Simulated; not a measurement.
**Bi2Te3 (Tellurobismuthite): the gap up the ladder of methods**

Aim: the gap of Bi2Te3 (Tellurobismuthite) at several levels of theory on one structure, with the time that each takes.

Program: an electronic-structure code. Level of theory: density functionals, hybrids and G0W0, plane waves, PAW. Results are calculated unless marked as measured.

**The experiments to reproduce.**

- Gap 170 meV: fundamental gap, upper end of quoted experimental range; earlier experiments; bulk crystal (quoted in “Bulk Band Structure of Bi2Te3”, 2014, arxiv:1403.3050).

- Gap 175 ± 10 meV: direct gap in the mirror planes; Landau level spectroscopy, quoted from earlier work; film (quoted in “Electronic band structure of Sb2Te3”, 2023, arxiv:2312.07402).

- Gap 145 meV: indirect bulk gap, separation between bulk valence band and bulk conduction band from ARPES; ARPES (He I, 21.2 eV); 300 K; film (10 quintuple layer MBE film, air-exposed for 5 min so that the conduction band is occupied) on BaF2 (111) (“Intrinsic conduction through topological surface states of insulating Bi2Te3 epitaxial thin films”, 2014, arxiv:1410.1356).

- Gap 0.15 eV: experimental band gap, approximate, quoted from earlier work; bulk crystal (quoted in “Free-electron creation at the 60° twin boundary in Bi2Te3”, 2016, pmc:4990697).

- Gap 0.14 eV: indirect optical gap from Tauc plot; FTIR optical absorption; 300 K; ceramic (individual Bi2Te3) (“Metavalently bonded tellurides: the essence of improved thermoelectric performance in elemental Te”, 2024, pmc:11014947).

This is a selection; 1 further report is not listed.

This is a report of a sequence of runs, with most program output left out.

In doubt: masses and optical values from hybrid runs of this build are listed as unsure (step 10), which bears on the screening that GW takes from such a start.

**1. The starting structure**

It takes space group R-3m (No. 166, trigonal). Conventional cell: a = 4.386 Å, b = 4.386 Å, c = 30.497 Å, α = 90.00°, β = 90.00°, γ = 120.00°. Nearest to Bi lie 6 Te at 3.07 to 3.25 Å. Nearest to Te lie 6 Bi at 3.25 Å. Te has 3 Bi at 3.07 Å nearest. Farther neighbours and most contacts between anions are not listed.

Coordinates:

```cif
data_structure
_symmetry_space_group_name_H-M 'R-3m:H'
_symmetry_Int_Tables_number 166
_cell_length_a 4.3860
_cell_length_b 4.3860
_cell_length_c 30.4970
_cell_angle_alpha 90.000
_cell_angle_beta 90.000
_cell_angle_gamma 120.000
_cell_volume 508.07
loop_
_atom_site_label
_atom_site_type_symbol
_atom_site_symmetry_multiplicity
_atom_site_Wyckoff_symbol
_atom_site_fract_x
_atom_site_fract_y
_atom_site_fract_z
_atom_site_occupancy
Bi1 Bi 6 c 0.66667 0.33333 0.73333 1
Te1 Te 3 a 0.00000 0.00000 0.00000 1
Te2 Te 6 c 0.33333 0.66667 0.87617 1
```

The cell and positions come from the Crystallography Open Database and are kept as given unless a step says otherwise. Spin-orbit coupling is left out unless a step names it. The default PAW set here is soft_2. Its files were made with PBE.

**2. LDA on the 6×6×6 mesh**

This step: DFT, LDA, plane waves, PAW.

Input file input.yaml:

```yaml
crystal:
  lattice:
    - [2.193, 1.2661291403, 10.1656666667]
    - [-2.193, 1.2661291403, 10.1656666667]
    - [0.0, -2.5322582807, 10.1656666667]
  atoms:
    - { symbol: Bi, position: [0.4, 0.4, 0.4] }
    - { symbol: Bi, position: [0.6, 0.6, 0.6] }
    - { symbol: Te, position: [0.0, 0.0, 0.0] }
    - { symbol: Te, position: [0.2095, 0.2095, 0.2095] }
    - { symbol: Te, position: [0.7905, 0.7905, 0.7905] }
kpoints:
  mp_grid: { grid: [6, 6, 6] }
  band_path:
    path:
      - [0.0, 0.0, 0.0]
      - [0.5, 0.5, 0.5]
      - [0.8229916075, 0.1770083925, 0.5]
      - [0.5, -0.1770083925, 0.1770083925]
      - [0.5, 0.0, 0.0]
      - [0.3385041962, -0.3385041962, 0.0]
      - [0.6614958038, 0.0, 0.3385041962]
      - [0.5, 0.0, 0.5]
    npoints: 1
hamiltonian:
  xc: lda
scf:
  occupations: { method: fixed }
  n_extra_bands: 5
output:
  forces: true
  stress: true
  eigenvalues: true
  write_density: true
  write_potential: true
  elf: true
  volumetric_format: npy
```

The run is started by

```bash
$ dft run input.yaml --threads 3 --pin off --max-ram 64512MiB --backend cuda --events-out ev --progress --plain --runs-dir out --devices 1 --max-vram 24GiB  # rebuilt from the run's record
```

Run time: 6.8 s. Hardware: 1 × NVIDIA H100 80GB HBM3 (shared by 3 runs) with 3 threads of AMD EPYC 7R13 (Zen 3), shared host; peak memory 1 GiB; 7.5 s of CPU time.

Numbers from this step:

```
pressure             : -1.770 GPa
gap                  : 0.2104 eV
valence top at       : Γ
conduction bottom at : Γ
least direct gap     : 0.2104 eV
```

Over mesh and listed points the gap is 0.210 eV, direct, at k = Γ.

**3. PBE on the 6×6×6 mesh**

Levels along a band path and on the mesh show where this functional puts the band edges.

This step: DFT, PBE, plane waves, PAW.

input.yaml, the sections that differ from step 2:

```yaml
kpoints:
  mp_grid: { grid: [6, 6, 6] }
  band_path:
    path:
      - [[0.0, 0.0, 0.0], [0.5, 0.5, 0.5], [0.8229916075148, 0.1770083924852, 0.5]]
      - [[0.5000000000001, -0.177008392485, 0.1770083924853], [0.4999999999978, -2.138200636941e-12, -2.23375863537e-12], [0.0, 0.0, 0.0], [0.3385041962426, -0.3385041962426, 0.0]]
      - [[0.6614958037574, 1.147431983401e-13, 0.3385041962427], [0.5000000000021, 2.209809906517e-12, 0.5000000000022], [0.0, 0.0, 0.0]]
    npoints: 10
hamiltonian:
  xc: pbe
scf:
  occupations: { method: fermi_dirac, width: 0.02 }
  n_extra_bands: 5
# crystal, output: as in step 2
```

It took 5.6 s on 1 × NVIDIA H100 80GB HBM3 (shared by 3 runs) with 3 threads; peak memory 1.1 GiB.

Numbers from this step:

```
pressure             : 1.901 GPa
filled bands         : 39
gap                  : 0.2919 eV
valence top at       : Γ
conduction bottom at : Γ
least direct gap     : 0.2919 eV
```

Over mesh and path the gap is 0.292 eV, direct, at k = Γ. PBE against LDA: 0.292 − 0.210 = +0.082 eV. The runs also differ in occupations, so how much of this comes from the functional alone is not known.

**4. PBE+SOC on the 6×6×6 mesh**

This run has two-component orbitals with spin-orbit coupling.

This step: DFT, PBE with spin-orbit coupling, plane waves, PAW.

input.yaml, the sections that differ from step 3:

```yaml
kpoints:
  mp_grid: { grid: [6, 6, 6] }
  band_path:
    path:
      - [0.0, 0.0, 0.0]
      - [0.5, 0.5, 0.5]
      - [0.8229916075, 0.1770083925, 0.5]
      - [0.5, -0.1770083925, 0.1770083925]
      - [0.5, 0.0, 0.0]
      - [0.3385041962, -0.3385041962, 0.0]
      - [0.6614958038, 0.0, 0.3385041962]
      - [0.5, 0.0, 0.5]
    npoints: 1
scf:
  occupations: { method: fermi_dirac, width: 0.02 }
  n_extra_bands: 10
magnetization:
  noncollinear: true
  spin_orbit: true
output:
  forces: true
  stress: true
  eigenvalues: true
# crystal, hamiltonian: as in step 3
```

It took 11 s on 1 × NVIDIA H100 80GB HBM3 (shared by 3 runs) with 3 threads; peak memory 1.1 GiB; 21 s of CPU time.

This step gave:

| Quantity | Value |
| --- | --- |
| pressure | 2.323 GPa |
| gap | 0.1537 eV |
| valence top at | k = (0.333, 0.333, -0.500) |
| conduction bottom at | k = (0.333, 0.333, 0.333) |
| least direct gap | 0.1995 eV |

Over mesh and listed points the gap is 0.154 eV, from k = (0.333, 0.333, -0.500) to k = (0.333, 0.333, 0.333). The least direct gap found is 0.199 eV, at k = (0.333, 0.333, -0.500). PBE+SOC against PBE: 0.154 − 0.292 = −0.138 eV. Mesh, set of files and cutoff are the same, but the valence top and conduction bottom lie at other k points, so this need not be the shift of one pair of states. The spin-orbit run sees mesh and listed points alone, so its gap is an upper bound: the coupling can move an edge off these points, and the change over the zone, its sign included where it is small, is not known.

**5. r2SCAN on the 6×6×6 mesh**

r2SCAN is a meta-GGA: it depends on the kinetic-energy density as well as on the density and its gradient.

This step: DFT, r2SCAN, plane waves, PAW.

input.yaml: that of step 4 with these lines changed.

```diff
@@ -25,9 +25,6 @@
 hamiltonian:
-  xc: pbe
+  xc: r2scan
 scf:
-  occupations: { method: fermi_dirac, width: 0.02 }
-  n_extra_bands: 10
-magnetization:
-  noncollinear: true
-  spin_orbit: true
+  occupations: { method: fixed }
+  n_extra_bands: 5
 output:
@@ -36 +33,5 @@
   eigenvalues: true
+  write_density: true
+  write_potential: true
+  elf: true
+  volumetric_format: npy
```

It took 3.4 s on 1 × NVIDIA H100 80GB HBM3 (shared by 3 runs) with 3 threads; peak memory 1.3 GiB; 4.3 s of CPU time.

This step gave:

```
pressure             : 1.288 GPa
gap                  : 0.5195 eV
valence top at       : Γ
conduction bottom at : Γ
least direct gap     : 0.5195 eV
```

Over mesh and listed points the gap is 0.520 eV, direct, at k = Γ. r2SCAN against LDA: 0.520 − 0.210 = +0.310 eV. The runs also differ in plane-wave cutoff (420 eV and 500 eV), so how much of this comes from the functional alone is not known.

**6. HSE06 on the 4×4×4 mesh**

HSE06 mixes in a quarter of exact exchange at short range.

This step: DFT, HSE06, plane waves, PAW.

input.yaml: that of step 5 with these lines changed.

```diff
@@ -12,3 +12,3 @@
 kpoints:
-  mp_grid: { grid: [6, 6, 6] }
+  mp_grid: { grid: [4, 4, 4] }
   band_path:
@@ -25,3 +25,3 @@
 hamiltonian:
-  xc: r2scan
+  xc: hse06
 scf:
```

Wall time 62 s (1 × NVIDIA H100 80GB HBM3 (shared by 3 runs) with 3 threads); peak memory 3.4 GiB; 2 min of CPU time.

Numbers from this step:

```
gap                     : 0.6415 eV
valence top at          : Γ
conduction bottom at    : Γ
least direct gap        : 0.6415 eV
exact-exchange fraction : 0.25
```

Over mesh and listed points the gap is 0.641 eV, direct, at k = Γ. HSE06 against LDA: 0.641 − 0.210 = +0.431 eV. The runs also differ in mesh (6×6×6 and 4×4×4), so how much of this comes from the functional alone is not known. The program's warnings for this run: stress exchange threshold loose; stress scf threshold loose.

**7. PBE0 on the 4×4×4 mesh**

PBE0 mixes in a quarter of exact exchange at all distances.

This step: DFT, PBE0, plane waves, PAW.

input.yaml: that of step 6 with these lines changed.

```diff
@@ -25,3 +25,3 @@
 hamiltonian:
-  xc: hse06
+  xc: pbe0
 scf:
@@ -33,5 +33 @@
   eigenvalues: true
-  write_density: true
-  write_potential: true
-  elf: true
-  volumetric_format: npy
```

It took 59 s on 1 × NVIDIA H100 80GB HBM3 (shared by 3 runs) with 3 threads; peak memory 3.3 GiB; 1.9 min of CPU time.

This step gave:

```yaml
gap: 1.162 eV
valence_top_at: Γ
conduction_bottom_at: Γ
least_direct_gap: 1.162 eV
exact_exchange_fraction: 0.25
```

Over mesh and listed points the gap is 1.162 eV, direct, at k = Γ. PBE0 against HSE06: 1.162 − 0.641 = +0.521 eV, with the same mesh, files and cutoff, and both edges at the same k points. The program's warnings for this run: stress exchange threshold loose; stress scf threshold loose.

**8. DDH-PBE0 on the 4×4×4 mesh**

The input asks for a share of exact exchange of one over the crystal's ε∞, which the program works out first.

This step: DFT, dielectric-dependent PBE0 (fraction 1/eps_inf of PBE), plane waves, PAW.

input.yaml: that of step 7 with these lines changed.

```diff
@@ -11,2 +11,3 @@
     - { symbol: Te, position: [0.7905, 0.7905, 0.7905] }
+  host: atoms
 kpoints:
@@ -25,3 +26,6 @@
 hamiltonian:
-  xc: pbe0
+  xc:
+    exchange: pbe
+    correlation: pbe
+    exx: { coeff: inverse_dielectric }
 scf:
```

It took 2.1 min on 1 × NVIDIA H100 80GB HBM3 (shared by 3 runs) with 3 threads; peak memory 6.6 GiB; 4.7 min of CPU time.

This step gave:

| Item | Value |
| --- | --- |
| gap | 0.3734 eV |
| valence top at | Γ |
| conduction bottom at | Γ |
| least direct gap | 0.3734 eV |
| exact-exchange fraction | 0.02564 |

Over mesh and listed points the gap is 0.373 eV, direct, at k = Γ. DDH-PBE0 against PBE0: 0.373 − 1.162 = −0.789 eV, with the same mesh, files and cutoff, and both edges at the same k points. The program's warnings for this run: stress exchange threshold loose; stress scf threshold loose.

**9. G0W0@PBE, 4×4×4 mesh, 928 empty bands, screening to 180 eV**

G0W0 replaces the xc potential by a self-energy built once from the orbitals of the start. Levels are corrected in the window of bands that the input names, at points of the mesh.

This step: G0W0 on PBE, plane waves, PAW.

Input file input.yaml:

```yaml
crystal:
  lattice:
    - [2.193, 1.2661291403, 10.1656666667]
    - [-2.193, 1.2661291403, 10.1656666667]
    - [0.0, -2.5322582807, 10.1656666667]
  atoms:
    - { symbol: Bi, position: [0.4, 0.4, 0.4] }
    - { symbol: Bi, position: [0.6, 0.6, 0.6] }
    - { symbol: Te, position: [0.0, 0.0, 0.0] }
    - { symbol: Te, position: [0.2095, 0.2095, 0.2095] }
    - { symbol: Te, position: [0.7905, 0.7905, 0.7905] }
kpoints:
  mp_grid: { grid: [4, 4, 4] }
hamiltonian:
  xc: pbe
scf:
  occupations: { method: fixed }
gw:
  n_empty_bands: 928
  ecut_chi: 180.0
  qp_bands: [v2, c2]
  qp_kpoints: band_edges
  screening: { model: contour_deformation }
```

It took 88 s on 1 × NVIDIA H100 80GB HBM3 (shared by 3 runs) with 3 threads; peak memory 3.8 GiB.

This step gave:

* bands summed: 967
* RPA ε∞ on this mesh (eigenvalues): 47.39, 47.39, 54.40
* plane waves in the screening matrix: 941
* G0W0 gap over the corrected points: 0.5140 eV
* k of the valence top: 0, 0, 0
* k of the conduction bottom: 0, 0, 0
* starting gap on the mesh: 0.2971 eV
* Z at the valence top: 0.7520
* Z at the conduction bottom: 0.7699
* least direct G0W0 gap over the corrected points: 0.5140 eV

Over 8 of 13 irreducible mesh points the G0W0 gap is 0.514 eV, direct, at k = Γ. The PBE gap of this run on the mesh is 0.297 eV. The two states that bound the G0W0 gap lie that far apart at the start, so the correction of the gap is 0.514 − 0.297 = +0.217 eV.

**10. G0W0@HSE06, 4×4×4 mesh, 928 empty bands, screening to 180 eV**

This step: G0W0 on HSE06, plane waves, PAW.

input.yaml: that of step 9 with these lines changed.

```diff
@@ -14,3 +14,3 @@
 hamiltonian:
-  xc: pbe
+  xc: hse06
 scf:
```

The job ended after 3.7 min (1 × NVIDIA H100 80GB HBM3 (shared by 3 runs) with 3 threads; peak memory 4.5 GiB; 5.6 min of CPU time).

This step gave:

```yaml
bands_summed: 967
rpa_eps_infinity_on_this_mesh_eigenvalues: 25.74, 29.82, 29.82
plane_waves_in_the_screening_matrix: 941
g0w0_gap_over_the_corrected_points: 0.6491 eV
k_of_the_valence_top: 0, 0, 0
k_of_the_conduction_bottom: 0, 0, 0
starting_gap_on_the_mesh: 0.6414 eV
z_at_the_valence_top: 0.7723
z_at_the_conduction_bottom: 0.7871
least_direct_g0w0_gap_over_the_corrected_points: 0.6491 eV
```

Over 8 of 13 irreducible mesh points the G0W0 gap is 0.649 eV, direct, at k = Γ. The HSE06 gap of this run on the mesh is 0.641 eV. The two states that bound the G0W0 gap lie that far apart at the start, so the correction of the gap is 0.649 − 0.641 = +0.008 eV. G0W0@HSE06 against G0W0@PBE with 967 bands: 0.649 − 0.514 = +0.135 eV, with the same mesh, files and cutoffs, and both edges at the same k points.

**11. G0W0@r2SCAN, 4×4×4 mesh, 928 empty bands, screening to 180 eV**

This step: G0W0 on r2SCAN, plane waves, PAW.

input.yaml: that of step 10 with these lines changed.

```diff
@@ -14,3 +14,3 @@
 hamiltonian:
-  xc: hse06
+  xc: r2scan
 scf:
```

It took 1.7 min on 1 × NVIDIA H100 80GB HBM3 (shared by 3 runs) with 3 threads; peak memory 5.3 GiB; 3.2 min of CPU time.

Numbers from this step:

* bands summed: 967
* RPA ε∞ on this mesh (eigenvalues): 30.38, 39.38, 39.38
* plane waves in the screening matrix: 941
* G0W0 gap over the corrected points: 0.6047 eV
* k of the valence top: 0, 0, 0
* k of the conduction bottom: 0, 0, 0
* starting gap on the mesh: 0.5229 eV
* Z at the valence top: 0.7583
* Z at the conduction bottom: 0.7745
* least direct G0W0 gap over the corrected points: 0.6047 eV

Over 8 of 13 irreducible mesh points the G0W0 gap is 0.605 eV, direct, at k = Γ. The r2SCAN gap of this run on the mesh is 0.523 eV. The two states that bound the G0W0 gap lie that far apart at the start, so the correction of the gap is 0.605 − 0.523 = +0.082 eV. G0W0@r2SCAN against G0W0@HSE06 with 967 bands: 0.605 − 0.649 = −0.044 eV. The runs also differ in plane-wave cutoff (420 eV and 500 eV), so how much of this comes from the start alone is not known.

[end of part 1 of 2]

[Paths, hosts, dates, memory and timing lines, banners, echoed tables and standing remarks are left out of the program output.]

[Logs are printed without paths, hosts, clocks, repeated set-up lines and the standing remarks that a program may print on its own settings, such as how far it seeks lower states.]

[Runs of the session that timed out or met a known fault of the program may be left out.]

[Cells called generated may have been cut or substituted from an entry of the Crystallography Open Database or the Materials Project.]

[Hosts, paths, dates, database ids (printed as entryN), source tags and the programs' standing remarks are cut or masked in the printed files.]

[Where an RPA ε∞ is given, it is that of the G0W0 mesh and is not shown converged in it. Names of k-points follow the symmetry that the program found, which can be lower than the space group named. Band edges on a path are those of the sampled points; other points can move an edge, and change direct to indirect where valleys lie close.]

[Hybrid gaps are those of their k-mesh and are not shown converged in it.]
